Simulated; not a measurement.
## LiTaO3 (R3c): G0W0 on DFT+U starts

Wanted: the sensitivity of G0W0 for LiTaO3 (R3c) to the U on Ta d.

Calculated with an electronic-structure code; G0W0 on a series of starts, plane waves, PAW.

This is a report of a sequence of runs, with most program output left out.

## Step 1: Starting point

Symmetry: R3c, No. 161, trigonal system. Conventional cell: a = 5.154 Å, b = 5.154 Å, c = 13.783 Å, α = 90.00°, β = 90.00°, γ = 120.00°. Nearest to Li lie 6 O at 2.04 to 2.31 Å. Nearest to Ta lie 6 O at 1.91 to 2.07 Å. Nearest to O lie 2 Ta at 1.91 to 2.07 Å and 2 Li at 2.04 to 2.31 Å. Farther neighbours and most contacts between anions are not listed.

The cell and positions come from the Crystallography Open Database and are kept as given unless a step says otherwise. Spin-orbit coupling is left out unless a step names it.

## Step 2: Start PBE

G0W0 replaces the xc potential by the self-energy, built once from these orbitals. Only a window of levels is corrected, while the sums run over the empty bands that the input names. This step takes PAW set soft_1 files.

This step: G0W0 on PBE, plane waves, PAW; PAW set soft_1.

input.yaml

```yaml
crystal:
  lattice:
    - [2.577, 1.4878316437, 4.5943333333]
    - [-2.577, 1.4878316437, 4.5943333333]
    - [0.0, -2.9756632874, 4.5943333333]
  atoms:
    - { symbol: Li, position: [0.2808, 0.2808, 0.2808] }
    - { symbol: Li, position: [0.7808, 0.7808, 0.7808] }
    - { symbol: Ta, position: [0.0009, 0.0009, 0.0009] }
    - { symbol: Ta, position: [0.5009, 0.5009, 0.5009] }
    - { symbol: O, position: [0.11927, 0.3637, 0.72643] }
    - { symbol: O, position: [0.72643, 0.11927, 0.3637] }
    - { symbol: O, position: [0.3637, 0.72643, 0.11927] }
    - { symbol: O, position: [0.22643, 0.8637, 0.61927] }
    - { symbol: O, position: [0.8637, 0.61927, 0.22643] }
    - { symbol: O, position: [0.61927, 0.22643, 0.8637] }
kpoints:
  mp_grid: { grid: [4, 4, 4] }
hamiltonian:
  xc: pbe
  pseudopotentials: { kind: paw, paw: { folder: soft_1 } }
scf:
  occupations: { method: fixed }
gw:
  n_empty_bands: 440
  ecut_chi: 150.0
  qp_bands: [v3, c3]
  qp_kpoints: band_edges
  screening: { model: contour_deformation }
```

The run is started by

```sh
> dft run input.yaml --threads 2 --pin off --max-ram 73728MiB --backend cuda --events-out ev --progress --plain --runs-dir out --devices 1 --max-vram 13GiB
```

The job ended after 43 s (1 × NVIDIA H100 80GB HBM3 (shared by 6 runs) with 2 threads of AMD EPYC 7R13 (Zen 3), shared host; peak memory 1.7 GiB).

This step gave:

- bands summed: 474
- RPA ε∞ on this mesh (eigenvalues): 4.733, 4.733, 4.814
- plane waves in the screening matrix: 453
- q-points in the mesh: 64
- G0W0 gap on the mesh: 5.444 eV
- k of the valence top: 0, 0, 0
- k of the conduction bottom: 0, 0, 0
- starting gap on the mesh: 3.941 eV
- Z at the valence top: 0.7450
- Z at the conduction bottom: 0.7976
- least direct G0W0 gap on the computed points: 5.444 eV

The gap on the mesh goes from 3.94 eV to 5.44 eV, a correction of +1.50 eV. Between the two edge states, bare exchange in place of the xc potential would open the gap by 10.69 eV, and correlation takes back 9.19 eV.

## Step 3: Start PBE+U(Ta-d,3)

A Hubbard term shifts the chosen shell in the start, and with it the screening and the orbitals.

This step: G0W0 on PBE+U, plane waves, PAW; PAW set soft_1.

Edit input.yaml of step 2 so:

```diff
@@ -20,2 +20,5 @@
   xc: pbe
+  hubbard:
+    projectors: ortho-atomic
+    sites: [{ species: Ta, l: d, u_eff: 3.0 }]
   pseudopotentials: { kind: paw, paw: { folder: soft_1 } }
```

Elapsed: 42 s, on 1 × NVIDIA H100 80GB HBM3 (shared by 6 runs) with 2 threads; peak memory 1.7 GiB.

Numbers from this step:

```
bands summed                                 : 474
RPA ε∞ on this mesh (eigenvalues)            : 4.455, 4.455, 4.509
plane waves in the screening matrix          : 453
q-points in the mesh                         : 64
G0W0 gap on the mesh                         : 5.381 eV
k of the valence top                         : 0, 0, 0
k of the conduction bottom                   : 0, 0, 0
starting gap on the mesh                     : 4.295 eV
Z at the valence top                         : 0.7518
Z at the conduction bottom                   : 0.8010
least direct G0W0 gap on the computed points : 5.381 eV
```

Against the run with 4×4×4 mesh, 440 empty bands, screening to 150 eV, PAW set soft_1 files on PBE, the gap moves by −0.06 eV, while the start moved by +0.35 eV.

## Step 4: Start PBE+U(Ta-d,6)

Edit input.yaml of step 3 so:

```diff
@@ -22,3 +22,3 @@
     projectors: ortho-atomic
-    sites: [{ species: Ta, l: d, u_eff: 3.0 }]
+    sites: [{ species: Ta, l: d, u_eff: 6.0 }]
   pseudopotentials: { kind: paw, paw: { folder: soft_1 } }
```

Elapsed: 35 s, on 1 × NVIDIA H100 80GB HBM3 (shared by 6 runs) with 2 threads; peak memory 1.7 GiB.

Numbers from this step:

* bands summed: 474
* RPA ε∞ on this mesh (eigenvalues): 4.180, 4.180, 4.212
* plane waves in the screening matrix: 453
* G0W0 gap on the mesh: 5.312 eV
* k of the valence top: 0, 0, 0
* k of the conduction bottom: 0, 0, 0
* starting gap on the mesh: 4.739 eV
* least direct G0W0 gap on the computed points: 5.312 eV

Against the run with 4×4×4 mesh, 440 empty bands, screening to 150 eV, PAW set soft_1 files on PBE+U(Ta-d,3), the gap moves by −0.07 eV, while the start moved by +0.44 eV.

## Step 5: Start PBE+U(Ta-d,10)

Edit input.yaml of step 4 so:

```diff
@@ -22,3 +22,3 @@
     projectors: ortho-atomic
-    sites: [{ species: Ta, l: d, u_eff: 6.0 }]
+    sites: [{ species: Ta, l: d, u_eff: 10.0 }]
   pseudopotentials: { kind: paw, paw: { folder: soft_1 } }
```

Wall time 27 s (1 × NVIDIA H100 80GB HBM3 (shared by 6 runs) with 2 threads); peak memory 1.7 GiB; 36 s of CPU time.

This step gave:

| Quantity | Value |
| --- | --- |
| bands summed | 474 |
| RPA ε∞ on this mesh (eigenvalues) | 3.833, 3.833, 3.849 |
| plane waves in the screening matrix | 453 |
| G0W0 gap on the mesh | 5.221 eV |
| k of the valence top | 0, 0, 0 |
| k of the conduction bottom | 0, 0, 0 |
| starting gap on the mesh | 5.510 eV |
| least direct G0W0 gap on the computed points | 5.221 eV |

Against the run with 4×4×4 mesh, 440 empty bands, screening to 150 eV, PAW set soft_1 files on PBE+U(Ta-d,6), the gap moves by −0.09 eV, while the start moved by +0.77 eV.

## Step 6: The series

All with 4×4×4 mesh, 440 empty bands, screening to 150 eV, PAW set soft_1 files. Times are wall times on 1 × NVIDIA H100 80GB HBM3 (shared by 6 runs) with 2 threads of AMD EPYC 7R13 (Zen 3), shared host, good to a factor of about two.

```tsv
U on Ta d (eV)	starting gap (eV)	G0W0 gap (eV)	shift (eV)	mean RPA ε∞	time
0	3.94	5.44	+1.50	4.76	43 s
3	4.30	5.38	+1.09	4.47	42 s
6	4.74	5.31	+0.57	4.19	35 s
10	5.51	5.22	−0.29	3.84	27 s
```

## Step 7: What came out

- PBE: start 3.94 eV, G0W0 5.44 eV
- PBE+U(Ta-d,3): start 4.30 eV, G0W0 5.38 eV
- PBE+U(Ta-d,6): start 4.74 eV, G0W0 5.31 eV
- PBE+U(Ta-d,10): start 5.51 eV, G0W0 5.22 eV
- known limits: not at the basis limit; no spin-orbit coupling

**Reading.** From 0 to 10 eV the starting gap changes by +1.57 eV and the G0W0 gap by −0.22 eV, while the mean ε∞ goes from 4.76 to 3.84. The correction changes sign near 8.66 eV, where start and G0W0 agree at about 5.25 eV. Bands and cutoff are finite, so the gap is not at the basis limit. The miss can reach some tenths of an eV and take either sign; the mesh is an error of its own. The many-body steps are scalar-relativistic: spin-orbit coupling is not in them.

[Paths, hosts, dates, memory and timing lines, banners, echoed tables and standing remarks are left out of the program output.]

[Logs are printed without paths, hosts, clocks, repeated set-up lines and the standing remarks that a program may print on its own settings, such as how far it seeks lower states.]

[Runs of the session that timed out or met a known fault of the program may be left out.]

[Cells called generated may have been cut or substituted from an entry of the Crystallography Open Database or the Materials Project.]

[Hosts, paths, dates, database ids (printed as entryN), source tags and the programs' standing remarks are cut or masked in the printed files.]
